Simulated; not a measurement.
# Starting-point dependence of the GW gap of ZrTiO4 (P2_12_12), part 2 of 2

One-shot GW is not self-consistent; how far does the start matter for ZrTiO4 (P2_12_12)?

G0W0 on several functionals, plane waves, PAW. Known limits of the many-body steps: not at the basis limit; no spin-orbit coupling; coarse k mesh.

So far. Step 3 (G0W0 on r2SCAN): Against the run with 2×2×2 mesh, 310 empty bands, screening to 100 eV, PAW set soft_1 files on LDA, the gap moves by −0.06 eV, while the start moved by +0.45 eV. Step 4 (G0W0 on HSE06): Against the run with 2×2×2 mesh, 310 empty bands, screening to 100 eV, PAW set soft_1 files on r2SCAN, the gap moves by +0.39 eV, while the start moved by +1.21 eV.

In doubt: masses and optical values from hybrid runs of this build are listed as unsure (steps 4, 5, 6), which bears on the screening that GW takes from such a start.

### Step 5. G0W0 on PBE0

This step: G0W0 on PBE0, plane waves, PAW; PAW set soft_1.

input.yaml

```yaml
crystal:
  lattice:
    - [4.74274337, 0.0, 0.0]
    - [0.0, 5.10380047, 0.0]
    - [0.0, 0.0, 5.65073233]
  atoms:
    - { symbol: Zr, position: [0.0, 0.5, 0.42203222] }
    - { symbol: Zr, position: [0.5, 0.0, 0.57796778] }
    - { symbol: Ti, position: [0.0, 0.0, 0.07107427] }
    - { symbol: Ti, position: [0.5, 0.5, 0.92892573] }
    - { symbol: O, position: [0.73671485, 0.17688986, 0.87517424] }
    - { symbol: O, position: [0.76328515, 0.67688986, 0.12482576] }
    - { symbol: O, position: [0.23671485, 0.32311014, 0.12482576] }
    - { symbol: O, position: [0.26328515, 0.82311014, 0.87517424] }
    - { symbol: O, position: [0.28320287, 0.33981253, 0.64871139] }
    - { symbol: O, position: [0.21679713, 0.83981253, 0.35128861] }
    - { symbol: O, position: [0.78320287, 0.16018747, 0.35128861] }
    - { symbol: O, position: [0.71679713, 0.66018747, 0.64871139] }
kpoints:
  mp_grid: { grid: [2, 2, 2] }
hamiltonian:
  xc: pbe0
  pseudopotentials: { kind: paw, paw: { folder: soft_1 } }
scf:
  occupations: { method: fixed }
gw:
  n_empty_bands: 310
  ecut_chi: 100
  qp_bands: [v4, c4]
  qp_kpoints: band_edges
  screening: { model: contour_deformation }
```

Launch:

```
$ dft run input.yaml --threads 2 --pin off --max-ram 92160MiB --backend cuda --events-out ev --progress --plain --runs-dir out --devices 1 --max-vram 13GiB
```

Numbers of over 12 decimals in the logs are rounded to 6 here.

Log:

```text
GPUs: using 1 of 1 available (devices: 1).
[...]
GPU FFT provider: cuFFT
GPU libraries: cuBLAS 13.8.2, cuFFT 12.4.0, cuSOLVER 12.3.4
Crystal: 12 atoms, lattice volume = 136.782 Å³
Basis set: ecut = 420 eV, 2673 PW (Γ)
Bands: 60, of which v1, the nominal top of the filled ones, is band 48 counted from 1 (47 counted from 0)
Symmetry: 4 space group operations
[...]
k-points: 8
[...]
0    51     13.0273   -12.9780    -5.9596   -19.5640  0.7799    13.6581    13.6537  root
     0    52     13.6105   -13.8535    -6.2503   -20.7723  0.7642    14.2847    14.2789  root
[...]
7    49     13.2015   -13.1094    -6.2372   -19.9752  0.7719    13.8349    13.8300  root
     7    50     13.2015   -13.1094    -6.2372   -19.9752  0.7719    13.8349    13.8300  root
     7    51     13.2270   -13.0032    -6.1068   -19.7322  0.7748    13.8538    13.8492  root
     7    52     13.2270   -13.0032    -6.1068   -19.7322  0.7748    13.8538    13.8492  root
[key lines of the parts left out:]
Free energy (F): -17928.274196 eV
Fermi energy:    7.604046 eV
```

Wall time 39 s (1 × NVIDIA H100 80GB HBM3 (shared by 6 runs) with 2 threads of AMD EPYC 7R13 (Zen 3), shared host); peak memory 1.7 GiB; 40 s of CPU time.

This step gave:

* bands summed: 358
* RPA ε∞ on this mesh (eigenvalues): 4.025, 4.322, 4.349
* plane waves in the screening matrix: 303
* G0W0 gap on the mesh: 5.045 eV
* k of the valence top: 0, 0, 0
* k of the conduction bottom: 0, 0, 0
* starting gap on the mesh: 5.086 eV
* least direct G0W0 gap on the computed points: 5.045 eV

Against the run with 2×2×2 mesh, 310 empty bands, screening to 100 eV, PAW set soft_1 files on HSE06, the gap moves by +0.29 eV, while the start moved by +0.76 eV.

### Step 6. G0W0 on Hartree-Fock

This step: G0W0 on Hartree-Fock, plane waves, PAW; PAW set soft_1.

input.yaml, as its differences from that of step 5:

```diff
@@ -21,3 +21,3 @@
 hamiltonian:
-  xc: pbe0
+  xc: hf
   pseudopotentials: { kind: paw, paw: { folder: soft_1 } }
```

Log:

```text
GPUs: using 1 of 1 available (devices: 1).
[...]
GPU FFT provider: cuFFT
GPU libraries: cuBLAS 13.8.2, cuFFT 12.4.0, cuSOLVER 12.3.4
Crystal: 12 atoms, lattice volume = 136.782 Å³
Basis set: ecut = 420 eV, 2673 PW (Γ)
Bands: 60, of which v1, the nominal top of the filled ones, is band 48 counted from 1 (47 counted from 0)
Symmetry: 4 space group operations
[...]
k-points: 8
[...]
0    51     18.1811   -11.3989    -4.2064   -11.4342  0.8790    14.0621    14.0098  root
     0    52     18.7437   -10.7567    -3.9114   -10.7977  0.8891    14.9134    14.8733  root
[...]
7    49     18.3538   -11.2817    -4.1555   -11.3202  0.8797    14.2871    14.2368  root
     7    50     18.3538   -11.2817    -4.1555   -11.3202  0.8797    14.2871    14.2368  root
     7    51     18.3555   -11.4899    -4.0956   -11.5268  0.8811    14.3448    14.2968  root
     7    52     18.3555   -11.4899    -4.0956   -11.5268  0.8811    14.3448    14.2968  root
[key lines of the parts left out:]
Free energy (F): -17722.464103 eV
Fermi energy:    4.275454 eV
```

It took 55 s on 1 × NVIDIA H100 80GB HBM3 (shared by 6 runs) with 2 threads; peak memory 1.6 GiB; 55 s of CPU time.

Numbers from this step:

* bands summed: 358
* RPA ε∞ on this mesh (eigenvalues): 2.309, 2.361, 2.387
* plane waves in the screening matrix: 303
* G0W0 gap on the mesh: 6.199 eV
* k of the valence top: 0, 0, 0
* k of the conduction bottom: 0, 0, 0
* starting gap on the mesh: 13.59 eV
* least direct G0W0 gap on the computed points: 6.199 eV

Against the run with 2×2×2 mesh, 310 empty bands, screening to 100 eV, PAW set soft_1 files on PBE0, the gap moves by +1.15 eV, while the start moved by +8.50 eV.

### Step 7. The starts together

All on the 2×2×2 mesh with 310 empty bands and screening to 100 eV. Times are wall times on 1 × NVIDIA H100 80GB HBM3 (shared by 6 runs) with 2 threads of AMD EPYC 7R13 (Zen 3), shared host, good to a factor of about two.

| start | starting gap (eV) | shift (eV) | G0W0 gap (eV) | RPA ε∞ (harmonic mean) | Z (valence, conduction) | time |
| --- | --- | --- | --- | --- | --- | --- |
| LDA | 2.66 | +1.76 | 4.42 | 6.34 | 0.72, 0.72 | 16 s |
| r2SCAN | 3.11 | +1.25 | 4.36 | 5.46 | 0.73, 0.73 | 16 s |
| HSE06 | 4.32 | +0.43 | 4.75 | 4.53 | 0.77, 0.76 | 50 s |
| PBE0 | 5.09 | −0.04 | 5.04 | 4.23 | 0.78, 0.78 | 39 s |
| Hartree-Fock | 13.59 | −7.39 | 6.20 | 2.35 | 0.88, 0.88 | 55 s |

How the two edges are built up, in eV (the quasiparticle level is the starting level plus Σx plus Σc less Vxc):

| run | edge | start | Σx | Σc | Vxc | Z | QP |
| --- | --- | --- | --- | --- | --- | --- | --- |
| LDA | valence top | 8.63 | -25.71 | 4.71 | -20.93 | 0.72 | 8.57 |
| LDA | conduction bottom | 11.29 | -13.26 | -7.27 | -22.24 | 0.72 | 12.99 |
| r2SCAN | valence top | 8.66 | -25.90 | 4.70 | -21.27 | 0.73 | 8.72 |
| r2SCAN | conduction bottom | 11.77 | -13.15 | -7.06 | -21.52 | 0.73 | 13.09 |
| HSE06 | valence top | 8.00 | -25.98 | 4.45 | -21.94 | 0.77 | 8.40 |
| HSE06 | conduction bottom | 12.32 | -12.68 | -6.55 | -20.08 | 0.76 | 13.16 |
| PBE0 | valence top | 7.60 | -25.99 | 4.31 | -22.35 | 0.78 | 8.27 |
| PBE0 | conduction bottom | 12.69 | -12.67 | -6.37 | -19.67 | 0.78 | 13.32 |

For a hybrid start, Vxc holds its share of exact exchange.

### Step 8. Results

```json
{
  "G0W0@LDA": "4.42 eV (start 2.66 eV)",
  "G0W0@r2SCAN": "4.36 eV (start 3.11 eV)",
  "G0W0@HSE06": "4.75 eV (start 4.32 eV)",
  "G0W0@PBE0": "5.04 eV (start 5.09 eV)",
  "G0W0@Hartree-Fock": "6.20 eV (start 13.59 eV)",
  "known limits": "not at the basis limit; no spin-orbit coupling; coarse k mesh"
}
```

What this shows: The starting gaps span 10.93 eV and the G0W0 gaps 1.84 eV. Between LDA and Hartree-Fock, 1.77 eV of the 10.93 eV survives, 16 %. The order is not kept throughout: r2SCAN starts 0.45 eV above LDA and ends 0.06 eV below it, so orbitals matter beside the gap. Hartree-Fock screens less than LDA (ε∞ 2.35 against 6.34). Of the 1.77 eV by which its G0W0 gap is higher, the correlation part gives +4.41 eV, and exchange with the one-particle terms, which follow the orbitals, −2.63 eV. On Hartree-Fock the correction is negative: that start lies above its own G0W0 value. The smallest correction, −0.04 eV, is on PBE0, the start nearest to reproducing itself. Bands and cutoff are finite, so the gap is not at the basis limit. The miss can reach some tenths of an eV and take either sign; the mesh is an error of its own. The 2×2×2 mesh is coarse for this cell (its supercell is 9 Å along the shortest edge). The RPA ε∞ on it, from the LDA start, is 5.87, 6.50 and 6.71; such meshes misread the long-range screening, most where the gap is narrow. The program warns that the mesh is coarse for exact exchange, which bears on the hybrid start's gap. The many-body steps are scalar-relativistic: spin-orbit coupling is not in them.

[Paths, hosts, dates, memory and timing lines, banners, echoed tables and standing remarks are left out of the program output.]

[Logs are printed without paths, hosts, clocks, repeated set-up lines and the standing remarks that a program may print on its own settings, such as how far it seeks lower states.]

[Runs of the session that timed out or met a known fault of the program may be left out.]

[Cells called generated may have been cut or substituted from an entry of the Crystallography Open Database or the Materials Project.]

[Hosts, paths, dates, database ids (printed as entryN), source tags and the programs' standing remarks are cut or masked in the printed files.]
